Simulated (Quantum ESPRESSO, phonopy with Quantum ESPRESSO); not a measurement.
## GdAl (Pm-3m): linear response and finite displacements

Aim: phonons of GdAl (Pm-3m) by perturbation theory and by displaced supercells.

Method: DFT PBEsol, scalar-relativistic, plane waves, PseudoDojo norm-conserving, 4f in core pseudopotentials, in Quantum ESPRESSO 7.5.

### Step 1. Set-up

The structure is cubic, space group Pm-3m (No. 221). The conventional cell has a = 3.628 Å, b = 3.628 Å, c = 3.628 Å, α = 90.00°, β = 90.00°, γ = 90.00°. Nearest to Gd lie 8 Al at 3.14 Å. Nearest to Al lie 8 Gd at 3.14 Å. Farther neighbours are not listed.

### Step 2. A probe with smearing

A cheap run with smearing and empty bands tells whether the crystal has a gap, which decides between fixed occupations and smearing later on.

File probe.in:

```
 &control
    calculation='scf',
    prefix='x',
    outdir='./tmp',
    pseudo_dir='./pseudo',
    tprnfor=.true.,
    tstress=.true.,
    verbosity='high',
 /
 &system
    ibrav=0,
    nat=2,
    ntyp=2,
    ecutwfc=44.0,
    input_dft='pbesol',
    occupations='smearing',
    smearing='gaussian',
    degauss=0.01,
 /
 &electrons
    conv_thr=1.0d-07,
    mixing_beta=0.7,
    electron_maxstep=100,
 /
ATOMIC_SPECIES
 Gd    157.2500  Gd.upf
 Al     26.9815  Al.upf
CELL_PARAMETERS angstrom
     3.627964130    0.000000000    0.000000000
     0.000000000    3.627964130    0.000000000
     0.000000000    0.000000000    3.627964130
ATOMIC_POSITIONS crystal
 Gd     0.000000000   0.000000000   0.000000000
 Al     0.500000000   0.500000000   0.500000000
K_POINTS automatic
 6 6 6 0 0 0
```

On the command line:

```bash
> OMP_NUM_THREADS=1 mpirun -n 4 pw.x -nk 4 -in probe.in > probe.out
```

Output:

```text
[banners, grids, parts of the stress and lines that vanish by symmetry left out]
Program PWSCF v.7.5
     IMPORTANT: XC functional enforced from input :
     Exchange-correlation= PBESOL
                           (   1   4  10   8   0   0   0)
[...]
kinetic-energy cutoff     =      44.0000  Ry
     charge density cutoff     =     176.0000  Ry
     scf convergence threshold =      1.0E-07
[...]
Exchange-correlation= PBESOL
                           (   1   4  10   8   0   0   0)
[...]
48 Sym. Ops., with inversion, found
[...]
(     0          1          0      )
                  (     0          0          1      )
[...]
(  0.0000000  1.0000000  0.0000000 )
                  (  0.0000000  0.0000000  1.0000000 )
[...]
(     0         -1          0      )
[...]
(  0.0000000 -1.0000000  0.0000000 )
[...]
(     0          0          1      )
                  (     1          0          0      )
[...]
( -1.0000000  0.0000000  0.0000000 )
                  (  0.0000000  1.0000000  0.0000000 )
[...]
number of k points=    20  Gaussian smearing, width (Ry)=  0.0100
[...]
End of self-consistent calculation
[...]
the Fermi energy is     9.7224 ev
!    total energy              =     -87.72510392 Ry
[...]
convergence has been achieved in   6 iterations
[...]
atom    1 type  1   force =     0.00000000    0.00000000    0.00000000
     atom    2 type  2   force =     0.00000000    0.00000000    0.00000000
[...]
Total force =     0.000000     Total SCF correction =     0.000000
[...]
total   stress  (Ry/bohr**3)                   (kbar)     P=      -24.28
[...]
XML data file, charge density, pseudopotentials, collected wavefunctions

   JOB DONE.
```

Run time: 1.9 s. Hardware: 4 MPI ranks of Arm Neoverse V2, shared host; 7.2 s of CPU time.

Numbers from this step:

| Property | Result |
| --- | --- |
| volume per atom | 23.88 Å³ |
| pressure | -2.428 GPa |
| gap on the k-mesh | 0 eV |

No gap opens on this mesh, so smearing is kept; the start stands at -2.4 GPa.

### Step 3. Relaxation

Frequencies change by per cents with a per cent of volume, so the structure is first brought to rest at this level of theory.

File relax.in:

```
 &control
    calculation='vc-relax',
    prefix='x',
    outdir='./tmp',
    pseudo_dir='./pseudo',
    tprnfor=.true.,
    tstress=.true.,
    forc_conv_thr=2.0d-05,
    etot_conv_thr=1.0d-07,
    nstep=40,
 /
 &system
    ibrav=0,
    nat=2,
    ntyp=2,
    ecutwfc=44.0,
    input_dft='pbesol',
    occupations='smearing',
    smearing='mv',
    degauss=0.02,
 /
 &electrons
    conv_thr=1.0d-11,
    mixing_beta=0.7,
    electron_maxstep=100,
 /
 &ions
 /
 &cell
    press_conv_thr=0.1,
 /
ATOMIC_SPECIES
 Gd    157.2500  Gd.upf
 Al     26.9815  Al.upf
CELL_PARAMETERS angstrom
     3.627964130    0.000000000    0.000000000
     0.000000000    3.627964130    0.000000000
     0.000000000    0.000000000    3.627964130
ATOMIC_POSITIONS crystal
 Gd     0.000000000   0.000000000   0.000000000
 Al     0.500000000   0.500000000   0.500000000
K_POINTS automatic
 8 8 8 0 0 0
```

On the command line:

```bash
> OMP_NUM_THREADS=1 mpirun -n 4 pw.x -nk 4 -in relax.in > relax.out
```

Output:

```text
[banners, grids, parts of the stress and lines that vanish by symmetry left out]
[banner, memory and clock lines left out]
Program PWSCF v.7.5

[...]
Exchange-correlation= PBESOL
                           (   1   4  10   8   0   0   0)
[...]
kinetic-energy cutoff     =      44.0000  Ry
     charge density cutoff     =     176.0000  Ry
     scf convergence threshold =      1.0E-11
[...]
energy convergence thresh.=      1.0E-07
     force convergence thresh. =      2.0E-05
     press convergence thresh. =      1.0E-01
     Exchange-correlation= PBESOL
                           (   1   4  10   8   0   0   0)
[...]
48 Sym. Ops., with inversion, found
[...]
number of k points=    35  Marzari-Vanderbilt smearing, width (Ry)=  0.0200
[...]
End of self-consistent calculation
[...]
the Fermi energy is     9.6830 ev
!    total energy              =     -87.72550382 Ry
[...]
convergence has been achieved in  10 iterations
[...]
atom    1 type  1   force =     0.00000000    0.00000000    0.00000000
     atom    2 type  2   force =     0.00000000    0.00000000    0.00000000
     Total force =     0.000000     Total SCF correction =     0.000000
[...]
total   stress  (Ry/bohr**3)                   (kbar)     P=      -24.76
[...]
number of bfgs steps    =   0
[...]
CELL_PARAMETERS (angstrom)
[...]
ATOMIC_POSITIONS (crystal)
Gd               0.0000000000        0.0000000000        0.0000000000
Al               0.5000000000        0.5000000000        0.5000000000
[...]
New effective cutoffs (rho, wfc):  177.03   44.36
[...]
End of self-consistent calculation
[...]
the Fermi energy is     9.8279 ev
!    total energy              =     -87.72608032 Ry
[...]
convergence has been achieved in   8 iterations
[...]
atom    1 type  1   force =     0.00000000    0.00000000    0.00000000
     atom    2 type  2   force =     0.00000000    0.00000000    0.00000000
     Total force =     0.000000     Total SCF correction =     0.000000
[...]
total   stress  (Ry/bohr**3)                   (kbar)     P=      -17.03
[...]
number of bfgs steps    =   1
[...]
CELL_PARAMETERS (angstrom)
[...]
ATOMIC_POSITIONS (crystal)
Gd               0.0000000000        0.0000000000        0.0000000000
Al               0.5000000000        0.5000000000        0.5000000000
[...]
New effective cutoffs (rho, wfc):  179.30   44.93
[...]
End of self-consistent calculation
[...]
the Fermi energy is    10.0480 ev
!    total energy              =     -87.72652662 Ry
[...]
convergence has been achieved in   9 iterations
[...]
atom    1 type  1   force =     0.00000000    0.00000000    0.00000000
     atom    2 type  2   force =     0.00000000    0.00000000    0.00000000
     Total force =     0.000000     Total SCF correction =     0.000000
[...]
total   stress  (Ry/bohr**3)                   (kbar)     P=       -4.62
[...]
number of bfgs steps    =   2
[...]
CELL_PARAMETERS (angstrom)
[...]
ATOMIC_POSITIONS (crystal)
[...]
New effective cutoffs (rho, wfc):  180.13   45.14
[...]
End of self-consistent calculation
[...]
the Fermi energy is    10.1292 ev
!    total energy              =     -87.72655972 Ry
[...]
convergence has been achieved in   9 iterations
[...]
atom    1 type  1   force =     0.00000000    0.00000000    0.00000000
     atom    2 type  2   force =     0.00000000    0.00000000    0.00000000
     Total force =     0.000000     Total SCF correction =     0.000000
[...]
total   stress  (Ry/bohr**3)                   (kbar)     P=        0.17
[...]
number of bfgs steps    =   3
[...]
CELL_PARAMETERS (angstrom)
[...]
ATOMIC_POSITIONS (crystal)
[...]
New effective cutoffs (rho, wfc):  180.10   45.13
[...]
End of self-consistent calculation
[...]
the Fermi energy is    10.1262 ev
!    total energy              =     -87.72655976 Ry
[...]
convergence has been achieved in   6 iterations
[...]
atom    1 type  1   force =     0.00000000    0.00000000    0.00000000
     atom    2 type  2   force =     0.00000000    0.00000000    0.00000000
     Total force =     0.000000     Total SCF correction =     0.000000
[...]
total   stress  (Ry/bohr**3)                   (kbar)     P=       -0.00
[...]
bfgs converged in   5 scf cycles and   4 bfgs steps
[...]
End of BFGS Geometry Optimization
     Final enthalpy           =     -87.7265597634 Ry
     File ./tmp/x.bfgs deleted, as requested
[...]
CELL_PARAMETERS (angstrom)
[...]
ATOMIC_POSITIONS (crystal)
Gd               0.0000000000        0.0000000000        0.0000000000
Al               0.5000000000        0.5000000000        0.5000000000
[...]
Final scf calculation at the relaxed structure.
[...]
kinetic-energy cutoff     =      44.0000  Ry
     charge density cutoff     =     176.0000  Ry
     scf convergence threshold =      1.0E-13
[...]
press convergence thresh. =      1.0E-01
     Exchange-correlation= PBESOL
                           (   1   4  10   8   0   0   0)
[...]
48 Sym. Ops., with inversion, found
[...]
number of k points=    35  Marzari-Vanderbilt smearing, width (Ry)=  0.0200
[...]
c_bands:  2 eigenvalues not converged
     c_bands:  2 eigenvalues not converged
     c_bands:  1 eigenvalues not converged
     c_bands:  1 eigenvalues not converged
[...]
End of self-consistent calculation
[...]
the Fermi energy is    10.1263 ev
!    total energy              =     -87.72644850 Ry
[...]
convergence has been achieved in  12 iterations
[...]
atom    1 type  1   force =     0.00000000    0.00000000    0.00000000
     atom    2 type  2   force =     0.00000000    0.00000000    0.00000000
     Total force =     0.000000     Total SCF correction =     0.000000
[...]
total   stress  (Ry/bohr**3)                   (kbar)     P=       -0.66
[...]
XML data file, charge density, pseudopotentials, collected wavefunctions
```

Wall time 15 s (4 MPI ranks); 59 s of CPU time.

The steps of the relaxation:

| step | energy less that of the first step (eV) | largest force (eV/Å) | pressure (GPa) | volume (Å³) |
| --- | --- | --- | --- | --- |
| 1 | 0.0000 | 0.0000 | -2.48 | 47.75 |
| 2 | -0.0078 | 0.0000 | -1.70 | 47.15 |
| 3 | -0.0139 | 0.0000 | -0.46 | 46.26 |
| 4 | -0.0144 | 0.0000 | 0.02 | 45.94 |
| 5 | -0.0144 | 0.0000 | 0.00 | 45.95 |
| 6 | -0.0129 | 0.0000 | -0.07 | 45.95 |

| conventional cell, symmetrised | before | after | change |
| --- | --- | --- | --- |
| a (Å) | 3.628 | 3.582 | -1.3 % |
| b (Å) | 3.628 | 3.582 | -1.3 % |
| c (Å) | 3.628 | 3.582 | -1.3 % |
| volume (Å³/atom) | 23.88 | 22.97 | -3.8 % |

Final coordinates:

```cif
data_structure
_symmetry_space_group_name_H-M 'P 1'
_symmetry_Int_Tables_number 1
_cell_length_a 3.5817
_cell_length_b 3.5817
_cell_length_c 3.5817
_cell_angle_alpha 90.000
_cell_angle_beta 90.000
_cell_angle_gamma 90.000
_cell_volume 45.95
loop_
_atom_site_label
_atom_site_type_symbol
_atom_site_fract_x
_atom_site_fract_y
_atom_site_fract_z
_atom_site_occupancy
Gd1 Gd 0.00000 0.00000 0.00000 1
Al2 Al 0.50000 0.50000 0.50000 1
```

The last row of the table of steps is pw.x's closing run on a basis chosen anew for the final cell, so its energy can jump.

Read from the output:

* volume per atom: 22.97 Å³
* pressure: -0.066 GPa

The volume changes by -3.8 % from the cell with which this run began.

### Step 4. Ground state

The response is built on this ground state, so it is converged far tighter than an energy would need. Smearing stays on, as the first look found no gap above 0.3 eV.

File scf.in:

```
 &control
    calculation='scf',
    prefix='x',
    outdir='./tmp',
    pseudo_dir='./pseudo',
    tprnfor=.true.,
    tstress=.true.,
 /
 &system
    ibrav=0,
    nat=2,
    ntyp=2,
    ecutwfc=44.0,
    input_dft='pbesol',
    occupations='smearing',
    smearing='mv',
    degauss=0.02,
 /
 &electrons
    conv_thr=1.0d-12,
    mixing_beta=0.7,
    electron_maxstep=100,
 /
ATOMIC_SPECIES
 Gd    157.2500  Gd.upf
 Al     26.9815  Al.upf
CELL_PARAMETERS angstrom
     3.581729640    0.000000000    0.000000000
     0.000000000    3.581729640    0.000000000
     0.000000000    0.000000000    3.581729640
ATOMIC_POSITIONS crystal
 Gd     0.000000000   0.000000000   0.000000000
 Al     0.500000000   0.500000000   0.500000000
K_POINTS automatic
 8 8 8 0 0 0
```

On the command line:

```bash
> OMP_NUM_THREADS=1 mpirun -n 4 pw.x -nk 4 -in scf.in > scf.out
```

Output:

```text
[banners, grids, parts of the stress and lines that vanish by symmetry left out]
[banner, memory and clock lines left out]
Program PWSCF v.7.5

[...]
Exchange-correlation= PBESOL
                           (   1   4  10   8   0   0   0)
[...]
kinetic-energy cutoff     =      44.0000  Ry
     charge density cutoff     =     176.0000  Ry
     scf convergence threshold =      1.0E-12
[...]
Exchange-correlation= PBESOL
                           (   1   4  10   8   0   0   0)
[...]
48 Sym. Ops., with inversion, found
[...]
number of k points=    35  Marzari-Vanderbilt smearing, width (Ry)=  0.0200
[...]
End of self-consistent calculation
[...]
the Fermi energy is    10.1263 ev
!    total energy              =     -87.72644850 Ry
[...]
convergence has been achieved in  10 iterations
[...]
atom    1 type  1   force =     0.00000000    0.00000000    0.00000000
     atom    2 type  2   force =     0.00000000    0.00000000    0.00000000
     Total force =     0.000000     Total SCF correction =     0.000000
[...]
total   stress  (Ry/bohr**3)                   (kbar)     P=       -0.66
[...]
XML data file, charge density, pseudopotentials, collected wavefunctions
```

It took 3.4 s on 4 MPI ranks; 13 s of CPU time.

The cell stands at -0.066 GPa, close enough for phonons.

(Continued in part 2 of 4.)

[Host names and launcher messages were left out of these logs when they were recorded.]

[Logs are printed without paths, hosts, clocks, repeated set-up lines and the standing remarks that a program may print on its own settings, such as how far it seeks lower states.]

[Hosts, paths, dates, database ids (printed as entryN), source tags and the programs' standing remarks are cut or masked in the printed files.]
